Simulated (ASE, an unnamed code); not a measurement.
## Structural relaxation of KSrCO3F(011) slab (56 atoms)

Wanted: the relaxed structure of KSrCO3F(011) slab (56 atoms) and its electronic structure.

Method: Kohn-Sham DFT, PBE, PAW (set soft_2), plane waves, in the unnamed code.

### 1. The structure

The cell holds 56 atoms: 8 K, 8 Sr, 8 C, 24 O and 8 F. Its edges and angles: a = 10.520 Å, b = 14.102 Å, c = 20.457 Å, α = 90.0°, β = 90.0°, γ = 111.9°. It derives from KSrCO3F (P-6m2, COD entry). P-6m2 (COD entry) KSrCO3F (cell 5.26, 5.26, 4.696, 90, 90, 120), (011) slab of 2 repeat layers, 2 x 2 surface cells, 14 Å of vacuum; atoms within 1.96 Å of the bottom held; every coordinate displaced by a Gaussian of 0.07 Å. Vacuum lies along c.

### 2. Single point at the start

The forces at the start show how far the geometry lies from a minimum of this functional.

Contents of input.yaml:

```yaml
crystal:
  lattice:
    - [10.5196, 0.0, 0.0]
    - [-5.2598, 13.084, 0.0]
    - [0.0, 0.0, 20.45744]
  atoms:
    - { symbol: K, position: [0.40658, 0.48532, 0.45171] }
    - { symbol: Sr, position: [0.26099, 0.199, 0.42357] }
    - { symbol: C, position: [0.05107, 0.27806, 0.47417] }
    - { symbol: O, position: [0.18799, 0.32177, 0.49789] }
    [... 46 atom lines left out ...]
    - { symbol: Sr, position: [0.63821, 0.94594, 0.57713] }
    - { symbol: C, position: [0.92633, 0.52531, 0.63887] }
    - { symbol: O, position: [0.5511, 0.5585, 0.66371] }
    - { symbol: O, position: [0.82534, 0.56129, 0.65312] }
    - { symbol: O, position: [0.89394, 0.96135, 0.58276] }
    - { symbol: F, position: [0.69423, 0.57651, 0.50489] }
kpoints:
  mp_grid: { grid: [2, 1, 1] }
hamiltonian:
  xc: pbe
scf:
  occupations: { method: gaussian, width: 0.05 }
output:
  forces: true
  populations: true
  dos:
    method: { smearing: { sigma: 0.15 } }
    de: 0.1
    projected: { site_lists: { C: [C], F: [F], K: [K], O: [O], Sr: [Sr] } }
  eigenvalues: true
```

On the command line:

```
dft run input.yaml --threads 8 --pin off --max-ram 15872MiB --backend cpu --events-out ev --progress --plain --runs-dir out
```

It took 31 s on 8 threads of Arm Neoverse V2, shared host; peak memory 6.3 GiB; 3.7 min of CPU time.

Read from the output:

| Quantity | Value |
| --- | --- |
| free energy | -62780.9183 eV |
| free energy per atom | -1121.0878 eV/atom |
| SCF cycles | 10 |
| r.m.s. force component | 3.663 eV/Å |
| longest force | 21.91 eV/Å |
| Fermi energy | -0.7642 eV |
| gap (highest filled to lowest empty level) | 1.556 eV |
| spilling of the projection | 0.01066 |

The r.m.s. force component of 3.7 eV/Å sets the starting point.

Neighbours are counted within 1.73 Å (O-C), 3.43 Å (O-K), 3.23 Å (O-Sr), 3.46 Å (F-K), 2.95 Å (F-Sr).

Length of the force by element and coordination:

```
element  coordination  atoms  mean length of the force (eV/Å)  spread  least   most
      C           all      8                             10.7    4.76   6.10   21.8
      F           all      8                            0.913   0.424  0.160   1.40
      F             2      4                             1.17   0.195  0.877   1.40
      F             5      4                            0.659   0.438  0.160   1.36
      K           all      8                            0.565   0.219  0.312  0.960
      K             6      4                            0.697   0.209  0.374  0.960
      K             7      4                            0.433   0.132  0.312  0.638
      O           all     24                             5.15    4.45  0.432   21.9
      O             3      8                             4.83    2.59   1.89   10.1
      O             4      4                             3.18    1.77   1.33   5.35
      O             5     12                             6.03    5.66  0.432   21.9
     Sr           all      8                             1.95   0.675  0.965   2.90
     Sr             6      4                             2.02   0.645   1.02   2.73
     Sr             7      4                             1.88   0.697  0.965   2.90
```

### 3. Relaxation

The atoms are relaxed in the fixed cell, aiming at the force tolerance of the input.

input.yaml, the sections that differ from step 2:

```yaml
output:
  forces: true
relax:
  f_tol: 0.03
  max_steps: 91
  constraints: [{ sites: [1, 5, 6, 15, 19, 20, 29, 33, 34, 43, 47, 48], fix: xyz }]
# crystal, kpoints, hamiltonian, scf: as in step 2
```

Wall time 3 min (8 threads); peak memory 6.2 GiB.

Step by step:

```
step  energy less that of the first step (eV)  largest force component, free atoms (eV/Å)
   1                                   0.0000                         19.0997
   2                                  -8.0901                          5.7966
   3                                 -10.0167                          3.2227
   4                                 -11.5007                          2.4523
   5                                 -12.5391                          1.1618
   6                                 -13.0109                          0.7807
   7                                 -13.3979                          0.5406
   8                                 -13.6955                          0.4328
   9                                 -13.8319                          0.2615
  10                                 -13.8667                          0.5276
  11                                 -13.7973                          0.9001
  12                                 -13.9100                          0.2253
  13                                 -13.9232                          0.0284
  14                                 -13.9232                          0.0284
```

Relaxation step 11 was tried and not accepted.

The atoms that moved most (Å):

```
atom      dx      dy      dz  length
 O53  -0.011   0.581  -1.128   1.269
 O39   0.006   0.574  -1.067   1.211
 F14  -0.122  -0.625  -0.954   1.147
 O12   0.119   0.393  -1.061   1.138
 F56   0.137  -0.555  -0.959   1.116
 F42   0.034  -0.597  -0.911   1.089
 O40  -0.025   0.440  -0.933   1.032
 O26  -0.134   0.508  -0.885   1.029
```

The relaxation changed the energy by -249 meV/atom, and atoms moved by 0.57 Å r.m.s., 1.3 Å at most.

### 4. Structure statistics after relaxation

Bonds before and after, by the cutoffs listed below:

```
pair  bonds before  bonds after  mean before (Å)  mean after (Å)  spread before (Å)  spread after (Å)
 O-C            24           24            1.303           1.297              0.114             0.013
O-Sr            40           40            2.651           2.630              0.100             0.082
 F-K             9           12            2.970           2.705              0.058             0.196
F-Sr            12           12            2.332           2.363              0.080             0.065
```

Normalised to the volume that the atoms fill. Pair distribution functions g(r), in bins of 0.2 Å:

```
r (Å)  total   O-O    O-C   O-F   O-K  O-Sr   C-C
 1.20   2.65  0.00  21.65  0.00  0.00  0.00  0.00
 1.40   1.23  0.00  10.00  0.00  0.00  0.00  0.00
 1.60   0.00  0.00   0.00  0.00  0.00  0.00  0.00
 1.80   0.00  0.00   0.00  0.00  0.00  0.00  0.00
 2.00   0.00  0.00   0.00  0.00  0.00  0.00  0.00
 2.20   1.34  7.00   0.00  0.00  0.00  0.00  0.00
 2.40   0.70  0.00   0.00  0.00  0.00  0.00  0.00
 2.60   1.70  0.00   0.00  0.00  4.01  9.82  0.00
 2.80   0.84  0.00   0.00  0.00  1.97  2.93  0.00
 3.00   1.15  1.92   0.00  0.00  1.69  0.00  0.00
 3.20   0.45  0.59   0.00  1.68  0.88  0.00  0.00
 3.40   0.26  0.00   0.00  0.57  0.58  0.00  0.00
 3.60   0.88  0.92   0.16  4.75  0.34  0.00  0.00
 3.80   0.82  0.00   1.06  0.16  0.15  0.00  0.00
 4.00   1.15  0.18   0.40  2.04  0.00  0.00  3.34
 4.20   1.48  0.83   4.88  0.64  1.22  1.81  0.00
 4.40   0.78  0.91   0.23  0.00  2.06  1.38  0.00
 4.60   0.73  1.89   0.00  0.00  2.59  0.21  0.00
 4.80   0.58  0.89   0.19  0.28  1.64  0.96  0.00
 5.00   0.65  0.35   0.18  1.32  0.18  1.94  0.00
 5.20   1.17  2.27   0.56  0.97  0.00  0.25  7.68
 5.40   0.70  0.56   2.10  0.61  0.00  0.74  0.00
 5.60   0.45  0.19   0.43  0.14  0.00  0.85  0.00
 5.80   0.58  0.52   0.97  0.00  0.57  0.19  0.00
 6.00   0.37  0.33   0.06  0.00  0.79  0.30  0.00
 6.20   0.42  0.11   1.03  0.17  1.08  0.12  0.00
 6.40   0.75  0.86   1.94  0.32  1.02  0.96  0.32
 6.60   0.86  1.65   0.10  0.96  0.20  0.55  2.12
```

Bonds by pair of elements; cutoffs follow the first minimum of g(r), held within bounds set by covalent radii, and pairs that aren't listed don't count as bonded:

```
pair A-B  cutoff (Å)  bonds  mean length (Å)  spread (Å)  shortest (Å)  B about A  A about B
     O-C        1.73     24             1.30       0.013          1.28          1          3
     O-K        3.15     29             2.79       0.217          2.53       1.21       3.62
    O-Sr        3.18     40             2.63       0.082          2.51       1.67          5
     F-K        3.04     12             2.71       0.196          2.38        1.5        1.5
    F-Sr        2.95     12             2.36       0.065          2.19        1.5        1.5
```

The cutoff for O-K falls short of the minimum of g(r), so counts run low and odd coordinations can be artefacts.

How many atoms have how many bonded neighbours:

```
element  mean  2  3  4  5  6  7
      C     3  0  8  0  0  0  0
      F     3  4  0  4  0  0  0
      K  5.12  0  0  0  7  1  0
      O  3.88  0  9  9  6  0  0
     Sr   6.5  0  0  0  0  4  4
```

Bond angles, per cent of each kind in bins of 5°:

```
angle (°)  O-Sr-O  F-Sr-O  K-O-Sr  O-K-O  C-O-Sr
    45–50     7.1     0.0     0.0    0.0     0.0
    50–55    16.7     0.0     0.0    0.0     0.0
    55–60     0.0     0.0     0.0    4.3     0.0
    60–65     0.0     0.0     0.0    6.5     0.0
    65–70     3.6     0.0     0.0   13.0     0.0
    70–75    15.5     0.0     0.0   15.2     0.0
    75–80     0.0     7.1    12.0    0.0     0.0
    80–85     0.0     7.1     0.0   15.2     0.0
    85–90     0.0    16.1    26.0    2.2    12.5
    90–95     0.0    25.0    38.0    0.0    42.5
   95–100     0.0    16.1     8.0    0.0    42.5
  100–105     0.0    10.7    16.0    0.0     2.5
  105–110     0.0    14.3     0.0    0.0     0.0
  110–115     1.2     3.6     0.0    0.0     0.0
  115–120    20.2     0.0     0.0    2.2     0.0
  120–125    14.3     0.0     0.0   15.2     0.0
  125–130     2.4     0.0     0.0    2.2     0.0
  130–135     0.0     0.0     0.0    6.5     0.0
  135–140     0.0     0.0     0.0    0.0     0.0
  140–145     0.0     0.0     0.0   17.4     0.0
  145–150     1.2     0.0     0.0    0.0     0.0
  150–155     2.4     0.0     0.0    0.0     0.0
  155–160     1.2     0.0     0.0    0.0     0.0
  160–165     1.2     0.0     0.0    0.0     0.0
  165–170    10.7     0.0     0.0    0.0     0.0
  170–175     1.2     0.0     0.0    0.0     0.0
  175–180     1.2     0.0     0.0    0.0     0.0
```

Bond angles (no mean is given where the spread exceeds 20°):

```
 angle  count  mean (°)  spread (°)
O-Sr-O     84         -           -
F-Sr-O     56      94.5         8.9
K-O-Sr     50      91.1         7.2
 O-K-O     46         -           -
C-O-Sr     40      94.5         3.4
```

Bond length by coordination (bonds to H left out):

```
element  coordination  atoms  mean bond length (Å)
      F             2      4                  2.38
      F             4      4                  2.61
      K             5      7                  2.74
      K             6      1                  2.91
      O             3      9                  2.12
      O             4      9                  2.36
      O             5      6                  2.49
     Sr             6      4                  2.54
     Sr             7      4                  2.59
```

### 5. Single point at the relaxed geometry

The electronic structure is read at the final geometry, in a run of its own.

Contents of input.yaml:

```yaml
crystal:
  lattice:
    - [10.5196, 0.0, 0.0]
    - [-5.2598, 13.084, 0.0]
    - [0.0, 0.0, 20.45744]
  atoms:
    - { symbol: K, position: [0.41337, 0.47315, 0.41556] }
    - { symbol: Sr, position: [0.26099, 0.199, 0.42357] }
    - { symbol: C, position: [0.04888, 0.27639, 0.47986] }
    - { symbol: O, position: [0.16917, 0.30497, 0.50726] }
    [... 46 atom lines left out ...]
    - { symbol: Sr, position: [0.649, 0.96319, 0.56243] }
    - { symbol: C, position: [0.94134, 0.55208, 0.61211] }
    - { symbol: O, position: [0.57221, 0.6029, 0.60859] }
    - { symbol: O, position: [0.85733, 0.59824, 0.61885] }
    - { symbol: O, position: [0.89238, 0.95286, 0.59292] }
    - { symbol: F, position: [0.68606, 0.53407, 0.45803] }
kpoints:
  mp_grid: { grid: [2, 1, 1] }
hamiltonian:
  xc: pbe
scf:
  occupations: { method: gaussian, width: 0.05 }
output:
  forces: true
  populations: true
  dos:
    method: { smearing: { sigma: 0.1 } }
    de: 0.1
    projected: { site_lists: { C: [C], F: [F], K: [K], O: [O], Sr: [Sr] } }
  eigenvalues: true
  write_density: true
  write_potential: true
  volumetric_format: npy
```

The job ended after 29 s (8 threads; peak memory 6.3 GiB).

The program notes that the exchange-correlation potential is rough where the density is thin.

Read from the output:

```
free energy                                      : -62794.8415 eV
free energy per atom                             : -1121.3365 eV/atom
SCF cycles                                       : 8
r.m.s. force component                           : 0.2564 eV/Å
longest force                                    : 1.595 eV/Å
Fermi energy                                     : -0.6456 eV
gap (highest filled to lowest empty level) : 3.586 eV
spilling of the projection                       : 0.01017
```

Length of the force by element:

```
element  coordination  atoms  mean length of the force (eV/Å)  spread   least    most
      C           all      8                           0.0155  0.0047  0.0081  0.0238
      F           all      8                            0.371   0.380  0.0141   0.994
      K           all      8                           0.0168  0.0075  0.0065   0.031
      O           all     24                            0.137   0.291  0.0035    1.01
     Sr           all      8                            0.570   0.680   0.004    1.60
```

Löwdin charges by element (they lack the spilled electrons, 0.070 e an atom on average):

```
element  coordination  atoms  mean charge (e)  spread   least    most
      C           all      8            0.672  0.0019   0.670   0.676
      F           all      8           -0.795  0.0078  -0.804  -0.786
      K           all      8            0.852  0.0072   0.844   0.864
      O           all     24           -0.681  0.0236  -0.734  -0.655
     Sr           all      8             1.80  0.0096    1.79    1.81
```

States in the cell by windows of 1 eV, zero at the Fermi level; the larger projections on atomic orbitals stand beside the total:

```
from (eV)  to (eV)  total   O p   F p  C p  Sr p   K p
      -18      -17    3.6   0.0   0.0  0.0   3.5   0.0
      -17      -16   42.8   0.6   0.2  0.1  41.0   0.0
      -16      -15    1.6   0.0   0.0  0.0   1.5   0.0
      -15      -14    5.4   0.0   0.0  0.0   0.0   5.3
      -14      -13   42.6   0.5   0.1  0.0   0.0  41.7
      -13      -10    0.0   0.0   0.0  0.0   0.0   0.0
      -10       -9    7.1   3.9   0.0  0.0   0.0   0.1
       -9       -8    9.1   4.9   0.0  0.1   0.0   0.2
       -8       -7   40.0  25.6   0.1  8.4   0.2   0.2
       -7       -6    7.8   4.6   0.0  2.6   0.0   0.0
       -6       -5   19.7   0.2  18.7  0.0   0.2   0.0
       -5       -4   12.6   7.6   4.1  0.0   0.1   0.0
       -4       -3   54.0  43.7   8.2  0.0   0.3   0.1
       -3       -2   34.8  18.7  15.2  0.0   0.1   0.1
       -2       -1    6.9   6.7   0.0  0.0   0.0   0.0
       -1        1    0.0   0.0   0.0  0.0   0.0   0.0
        1        2    1.0   0.0   0.0  0.0   0.0   0.0
        2        3   10.8   0.3   0.1  0.1   0.0   0.0
        3        4   26.5   3.4   0.1  3.9   0.0   0.0
        4        5   42.0   3.0   0.1  3.6   0.0   0.0
```

Between -26 and -18 eV lie 64 more states.

The stored curve holds about 352 of the 384 electrons; the rest, give or take the few that broadening carries across the Fermi level, lie in deeper levels below its range.

The levels nearest the highest filled one (over half full), pooled over k-points and spins:

```
level less the highest filled one (eV)  occupation
                                -0.170           2
                                -0.164           2
                                -0.107           2
                                -0.105           2
                               -0.0822           2
                                     0           2
                                  3.59           0
                                  4.00           0
                                  4.02           0
                                  4.19           0
                                  4.22           0
                                  4.33           0
```

Planar average of the electrostatic potential energy along the normal, with the Fermi level as zero, after a running mean with a triangular window 4 Å wide at its base:

```
height (Å)  potential energy (eV)
       0.0                   3.82
       0.6                   3.89
       1.1                   3.97
       1.7                   4.04
       2.3                   4.12
       2.8                   4.19
       3.6                   4.28
       4.1                   4.35
       4.7                   4.38
       5.3                   4.24
       5.8                   3.86
       6.4                   3.00
       7.0                   1.35
       7.5                  -0.76
       8.1                  -2.94
       8.7                  -4.46
       9.2                  -4.57
       9.8                  -4.03
      10.5                  -3.47
      11.1                  -3.86
      11.6                  -4.57
      12.2                  -4.56
      12.8                  -3.32
      13.4                  -1.15
      13.9                   0.92
      14.5                   2.37
      15.1                   3.00
      15.6                   3.17
      16.2                   3.26
      16.8                   3.34
      17.5                   3.43
      18.0                   3.50
      18.6                   3.58
      19.2                   3.65
      19.7                   3.73
      20.3                   3.80
```

Mean Löwdin charges: C +0.67, F -0.79, K +0.85, O -0.68, Sr +1.80 e (they miss 1.0 % of the electrons, so they add up to more than the cell's charge). The potential slopes across the vacuum by 0.13 eV/Å: the slab bears a dipole, and with periodic images along the normal there is no flat vacuum level to read.

### 6. Summary of results

* energy change in the relaxation: -248.6 meV/atom
* r.m.s. displacement: 0.572 Å
* largest displacement: 1.269 Å
* free energy per atom: -1121.3365 eV/atom
* r.m.s. force component: 0.2564 eV/Å
* gap (highest filled to lowest empty level): 3.586 eV
* wall time of the 3 DFT runs: 4 min

What this shows: Relaxation lowers the energy by 249 meV/atom and moves atoms by 0.57 Å r.m.s.; the r.m.s. force component goes from 3.7 to 0.26 eV/Å, held atoms included, and the gap from 1.56 to 3.59 eV. First to last step the energy falls by 13.923 eV; the largest move, 1.27 Å, is that of O53. The F-K bonds change most in mean length: from 2.970 Å (spread 0.058) to 2.705 Å (spread 0.196), and their number from 9 to 12. Filled and empty levels are parted by 3.59 eV on the run's k-points; the mesh holds the band edges only if they fold onto it, so the gap at this level can be narrower or closed, and states at the surface or the caps may set it.

**Limits.** The slab bears a dipole and has periodic images along its normal, so a spurious field crosses the vacuum. 12 atoms were held in place, and force statistics include the forces on them.

[Logs are printed without paths, hosts, clocks, repeated set-up lines and the standing remarks that a program may print on its own settings, such as how far it seeks lower states.]

[Hosts, paths, dates, database ids (printed as entryN), source tags and the programs' standing remarks are cut or masked in the printed files.]
